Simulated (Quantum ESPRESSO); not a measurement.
# The (110) face of bcc Ba (4-atom slab): surface electronic structure, part 5 of 6

Aim: the bands that angle-resolved photoemission would see on the (110) face of bcc Ba (4-atom slab), and the vacuum level. Spin–orbit coupling is left out of the bands unless a step names it.

Quantum ESPRESSO 7.5; DFT, PBEsol, plane waves, ultrasoft GBRV pseudopotentials, scalar-relativistic.

So far, work function, upper face (eV): step 4 (planar potential and vacuum level) 2.44.

### 6. Bands by layer (continued)

States with weight above 0.08 nearest the zero at (½,0) of the zone, within the window kept, -2.6 to 2.9 eV (levels that the program groups as degenerate share a row):

```csv
E (eV),"weight, total","weight, top","weight, middle"
-0.78,1.00,0.20,0.31
-0.53,1.00,0.38,0.12
-0.43,1.00,0.16,0.36
-0.40,1.00,0.13,0.32
-0.33,1.00,0.30,0.18
-0.08,1.00,0.30,0.07
0.58,1.00,0.22,0.42
0.77,1.00,0.17,0.35
1.27,1.00,0.33,0.08
1.37,1.00,0.42,0.04
```

States with weight above 0.08 nearest the zero at Γ of the zone, within the window kept, -2.6 to 2.9 eV (levels that the program groups as degenerate share a row):

```csv
E (eV),"weight, total","weight, top","weight, middle"
-1.52,1.00,0.32,0.28
-1.03,1.00,0.14,0.31
0.44,1.00,0.43,0.02
0.44,1.00,0.43,0.01
0.66,1.00,0.25,0.24
0.80,1.00,0.39,0.06
1.17,1.00,0.12,0.38
1.28,1.00,0.25,0.31
1.45,1.00,0.25,0.27
1.72,1.00,0.11,0.35
```

States with weight above 0.08 nearest the zero at (0,½) of the zone, within the window kept, -2.6 to 2.9 eV (levels that the program groups as degenerate share a row):

| E (eV) | weight, total | weight, top | weight, middle |
| --- | --- | --- | --- |
| -0.80 | 2.00 | 0.35 | 0.69 |
| -0.54 | 2.00 | 0.66 | 0.22 |
| 0.47 | 2.00 | 0.73 | 0.38 |
| 0.69 | 2.00 | 0.38 | 0.53 |
| 0.86 | 2.00 | 0.38 | 0.58 |
| 1.10 | 2.00 | 0.61 | 0.47 |
| 2.08 | 2.00 | 0.76 | 0.14 |

States with weight above 0.08 nearest the zero at (½,½) of the zone, within the window kept, -2.6 to 2.9 eV (levels that the program groups as degenerate share a row):

```csv
E (eV),"weight, total","weight, top","weight, middle"
-0.80,2.00,0.35,0.69
-0.54,2.00,0.66,0.22
0.47,2.00,0.73,0.38
0.69,2.00,0.38,0.53
0.86,2.00,0.38,0.58
1.10,2.00,0.61,0.47
2.08,2.00,0.76,0.14
```

### 7. Other settings: self-consistent run: mixing_beta = 0.7 and mixing_mode = "plain"

This step: DFT, PBEsol, plane waves, ultrasoft GBRV pseudopotentials, scalar-relativistic; changed: mixing_beta = 0.7, mixing_mode = "plain" (Quantum ESPRESSO 7.5).

Some settings are changed to see whether the read-outs move.

scf.in reads:

```
&control
  calculation = 'scf'
  prefix = 'pes'
  outdir = './tmp'
  pseudo_dir = './pp'
  tprnfor = .true.
/
&system
  ibrav = 0
  nat = 4
  ntyp = 1
  ecutwfc = 40.0
  ecutrho = 200.0
  occupations = 'smearing'
  nbnd = 34
  smearing = 'fd'
  degauss = 0.00367
/
&electrons
  conv_thr = 2.4e-08
  mixing_beta = 0.7
  electron_maxstep = 120
  mixing_mode = 'plain'
  mixing_ndim = 12
/
ATOMIC_SPECIES
Ba 137.3270 ba_pbesol_v1.uspp.F.UPF
CELL_PARAMETERS angstrom
 4.341385160 0.000000000 0.000000000
 -5.788512100 4.093097000 0.000000000
 0.000000000 0.000000000 26.634176570
ATOMIC_POSITIONS crystal
Ba 0.000000000 0.000000000 0.692849840
Ba 0.000000000 0.500000000 0.566544690
Ba 0.000000000 0.000000000 0.433455310
Ba 0.000000000 0.500000000 0.307150160
K_POINTS automatic
14 14 1 0 0 0
```

Started as:

```sh
OMP_NUM_THREADS=1 mpirun -n 4 pw.x -nk 4 -in scf.in > scf.out
```

What it wrote:

```text
[banner, memory and clock lines left out]
Program PWSCF v.7.5 starts

          URL

     Message from routine setup:
     using ibrav=0 with symmetry is DISCOURAGED, use correct ibrav instead

     G-vector sticks info

     bravais-lattice index     =            0
     lattice parameter (alat)  =       8.2040  a.u.
     unit-cell volume          =    3193.8626 (a.u.)^3
     number of atoms/cell      =            4
     number of atomic types    =            1
     number of electrons       =        40.00
     number of Kohn-Sham states=           34
     kinetic-energy cutoff     =      40.0000  Ry
     charge density cutoff     =     200.0000  Ry
     scf convergence threshold =      2.4E-08
     mixing beta               =       0.7000
     number of iterations used =           12  plain     mixing
     Exchange-correlation= SLA  PW   PSX  PSC
                           (   1   4  10   8   0   0   0)

     celldm(1)=   8.204029  celldm(2)=   0.000000  celldm(3)=   0.000000
     celldm(4)=   0.000000  celldm(5)=   0.000000  celldm(6)=   0.000000

     crystal axes: (cart. coord. in units of alat)
               a(1) = (   1.000000   0.000000   0.000000 )
               a(2) = (  -1.333333   0.942809   0.000000 )
               a(3) = (   0.000000   0.000000   6.134949 )

     reciprocal axes: (cart. coord. in units 2 pi/alat)
               b(1) = (  1.000000  1.414213 -0.000000 )
               b(2) = (  0.000000  1.060660  0.000000 )
               b(3) = (  0.000000 -0.000000  0.163001 )

     PseudoPot. # 1 for Ba read from file:
     ./pp/ba_pbesol_v1.uspp.F.UPF
     Pseudo is Ultrasoft + core correction, Zval = 10.0
     Generated by new atomic code, or converted to UPF format
     Using radial grid of  907 points,  7 beta functions with:
                l(1) =   0
                l(2) =   0
                l(3) =   1
                l(4) =   1
                l(5) =   2
                l(6) =   2
                l(7) =   3
     Q(r) pseudized with  6 coefficients,  rinner =    1.700   1.700   1.700
                                                       1.700   1.700   1.700
                                                       1.700

     atomic species   valence    mass     pseudopotential
     Ba               10.00   137.32700     Ba( 1.00)

      4 Sym. Ops., with inversion, found ( 2 have fractional translation)

   Cartesian axes

     site n.     atom                  positions (alat units)
         1        Ba     tau(   1) = (   0.0000000   0.0000000   4.2505984  )
         2        Ba     tau(   2) = (  -0.6666665   0.4714045   3.4757228  )
         3        Ba     tau(   3) = (   0.0000000   0.0000000   2.6592262  )
         4        Ba     tau(   4) = (  -0.6666665   0.4714045   1.8843506  )

     number of k points=   100  Fermi-Dirac smearing, width (Ry)=  0.0037

     Number of k-points >= 100: set verbosity='high' to print them.

     Dense  grid:   152733 G-vectors     FFT dimensions: (  40,  64, 240)

     Smooth grid:   109187 G-vectors     FFT dimensions: (  36,  54, 216)

     Initial potential from superposition of free atoms

     starting charge      39.9447, renormalised to      40.0000

     negative rho (up, down):  3.845E-01 0.000E+00
     Starting wfcs are   52 randomized atomic wfcs

     per-process dynamical memory:   296.7 Mb

     Self-consistent Calculation

     iteration #  1     ecut=    40.00 Ry     beta= 0.70
     Davidson diagonalization with overlap
     ethr =  1.00E-02,  avg # of iterations =  2.0

     negative rho (up, down):  3.659E-01 0.000E+00

     total energy              =    -280.19349968 Ry
     estimated scf accuracy    <       0.60024353 Ry

     iteration #  2     ecut=    40.00 Ry     beta= 0.70
     Davidson diagonalization with overlap
     ethr =  1.50E-03,  avg # of iterations =  8.6

     negative rho (up, down):  3.647E-01 0.000E+00

     total energy              =    -279.28969233 Ry
     estimated scf accuracy    <      28.93438548 Ry

     iteration #  3     ecut=    40.00 Ry     beta= 0.70
     Davidson diagonalization with overlap
     ethr =  1.50E-03,  avg # of iterations =  6.9

     negative rho (up, down):  3.640E-01 0.000E+00

     total energy              =    -280.61672460 Ry
     estimated scf accuracy    <       0.82521578 Ry

     iteration #  4     ecut=    40.00 Ry     beta= 0.70
     Davidson diagonalization with overlap
     ethr =  1.50E-03,  avg # of iterations =  1.5

     negative rho (up, down):  3.621E-01 0.000E+00

     total energy              =    -280.64047238 Ry
     estimated scf accuracy    <       0.05940528 Ry

     iteration #  5     ecut=    40.00 Ry     beta= 0.70
     Davidson diagonalization with overlap
     ethr =  1.49E-04,  avg # of iterations =  6.6

     negative rho (up, down):  3.603E-01 0.000E+00

     total energy              =    -280.63445701 Ry
     estimated scf accuracy    <       0.12102899 Ry

     iteration #  6     ecut=    40.00 Ry     beta= 0.70
     Davidson diagonalization with overlap
     ethr =  1.49E-04,  avg # of iterations =  1.3

     negative rho (up, down):  3.603E-01 0.000E+00

     total energy              =    -280.63154527 Ry
     estimated scf accuracy    <       0.05945626 Ry

     iteration #  7     ecut=    40.00 Ry     beta= 0.70
     Davidson diagonalization with overlap
     ethr =  1.49E-04,  avg # of iterations =  1.3

     negative rho (up, down):  3.595E-01 0.000E+00

     total energy              =    -280.62948572 Ry
     estimated scf accuracy    <       0.01919178 Ry

     iteration #  8     ecut=    40.00 Ry     beta= 0.70
     Davidson diagonalization with overlap
     ethr =  4.80E-05,  avg # of iterations =  7.1

     negative rho (up, down):  3.592E-01 0.000E+00

     total energy              =    -280.62996698 Ry
     estimated scf accuracy    <       0.00258652 Ry

     iteration #  9     ecut=    40.00 Ry     beta= 0.70
     Davidson diagonalization with overlap
     ethr =  6.47E-06,  avg # of iterations =  8.0

     negative rho (up, down):  3.591E-01 0.000E+00

     total energy              =    -280.63018808 Ry
     estimated scf accuracy    <       0.00002754 Ry

     iteration # 10     ecut=    40.00 Ry     beta= 0.70
     Davidson diagonalization with overlap
     ethr =  6.88E-08,  avg # of iterations =  4.2

     negative rho (up, down):  3.596E-01 0.000E+00

     total energy              =    -280.63019739 Ry
     estimated scf accuracy    <       0.00001691 Ry

     iteration # 11     ecut=    40.00 Ry     beta= 0.70
     Davidson diagonalization with overlap
     ethr =  4.23E-08,  avg # of iterations =  2.6

     negative rho (up, down):  3.591E-01 0.000E+00

     total energy              =    -280.63019579 Ry
     estimated scf accuracy    <       0.00004358 Ry

     iteration # 12     ecut=    40.00 Ry     beta= 0.70
     Davidson diagonalization with overlap
     ethr =  4.23E-08,  avg # of iterations =  1.9

     negative rho (up, down):  3.591E-01 0.000E+00

     total energy              =    -280.63019925 Ry
     estimated scf accuracy    <       0.00000732 Ry

     iteration # 13     ecut=    40.00 Ry     beta= 0.70
     Davidson diagonalization with overlap
     ethr =  1.83E-08,  avg # of iterations =  1.0

     negative rho (up, down):  3.591E-01 0.000E+00

     total energy              =    -280.63019948 Ry
     estimated scf accuracy    <       0.00000006 Ry

     iteration # 14     ecut=    40.00 Ry     beta= 0.70
     Davidson diagonalization with overlap
     ethr =  1.52E-10,  avg # of iterations =  2.6

     negative rho (up, down):  3.591E-01 0.000E+00

     End of self-consistent calculation

     Number of k-points >= 100: set verbosity='high' to print the bands.

     the Fermi energy is     2.0394 ev

!    total energy              =    -280.63019949 Ry
     estimated scf accuracy    <       0.00000002 Ry
     smearing contrib. (-TS)   =      -0.00313241 Ry
     internal energy E=F+TS    =    -280.62706708 Ry

     The total energy is F=E-TS. E is the sum of the following terms:
     one-electron contribution =    -701.54815244 Ry
     hartree contribution      =     353.64803604 Ry
     xc contribution           =    -109.83866917 Ry
     ewald contribution        =     177.11171848 Ry

     convergence has been achieved in  14 iterations

     negative rho (up, down):  3.591E-01 0.000E+00

     Forces acting on atoms (cartesian axes, Ry/au):

     atom    1 type  1   force =     0.00000000    0.00000000    0.00006218
     atom    2 type  1   force =     0.00000000    0.00000000   -0.00267171
     atom    3 type  1   force =     0.00000000    0.00000000    0.00267171
     atom    4 type  1   force =     0.00000000    0.00000000   -0.00006218

     Total force =     0.003779     Total SCF correction =     0.000422
     SCF correction compared to forces is large: reduce conv_thr to get better values

     XML data file, charge density, pseudopotentials, collected wavefunctions

                                        0.00s GPU  (    1852 calls)
```

Run time: 3.9 min. Hardware: 4 MPI ranks of Intel Xeon 6975P-C (Granite Rapids), shared host; 15 min of CPU time.

Against step 3 (now other mixing), the free energy stays within 0.05 meV an atom. The two runs end at the same energy.

### 8. Other settings: planar potential: mixing_beta = 0.7 and mixing_mode = "plain"

pp.x writes the bare plus Hartree potential and average.x takes its planar mean, whose flat part in the vacuum is the vacuum level.

pp.in reads:

```
&inputpp
  prefix = 'pes'
  outdir = './tmp'
  filplot = 'v.dat'
  plot_num = 11
/
```

average.in reads:

```
1
v.dat
1.0
400
3
3.779
```

Started as:

```sh
OMP_NUM_THREADS=1 pp.x -in pp.in > pp.out
OMP_NUM_THREADS=1 average.x < average.in > average.out
```

What it wrote:

```text
[banner, memory and clock lines left out]
Program POST-PROC v.7.5 starts

          URL

     ./tmp/pes.save/

     IMPORTANT: XC functional enforced from input :
     Exchange-correlation= PBESOL
                           (   1   4  10   8   0   0   0)
     Any further DFT definition will be discarded
     Please, verify this is what you really want

     G-vector sticks info

     negative rho (up, down):  3.591E-01 0.000E+00

     Calling punch_plot, plot_num =  11
     Writing data to file  v.dat
     Message from routine chdens:
     namelist plot not found or invalid, exiting
```

It took 4.3 s on 1 MPI rank.

This step gave:

```
work function, upper face : 2.439 eV
work function, lower face : 2.439 eV
```

From the Fermi level. Table of planar mean, electrostatic potential by z:

```
z (Å)  planar mean, electrostatic potential (eV)
    0                                       2.44
    1                                       2.44
    2                                       2.44
    3                                       2.44
    4                                       2.42
    5                                       2.34
    6                                       1.86
    7                                     -0.527
    8                                      -5.95
    9                                      -2.36
   10                                       1.20
   11                                      -4.25
   12                                      -4.81
   13                                       1.13
   14                                     -0.411
   15                                      -5.80
   16                                      -1.57
   17                                       1.02
   18                                      -4.88
   19                                      -4.71
   20                                      0.825
   21                                       2.13
   22                                       2.39
   23                                       2.43
   24                                       2.44
   25                                       2.44
   26                                       2.44
```

(Part 5 of 6 ends here.)

[Logs are printed without paths, hosts, clocks, repeated set-up lines and the standing remarks that a program may print on its own settings, such as how far it seeks lower states.]

[Hosts, paths, dates, database ids (printed as entryN), source tags and the programs' standing remarks are cut or masked in the printed files.]

[Maps of the electrostatic potential energy from the unnamed code leave out the sawtooth potential of an applied field or a dipole correction, so their vacuum need not be flat; work functions include it.]
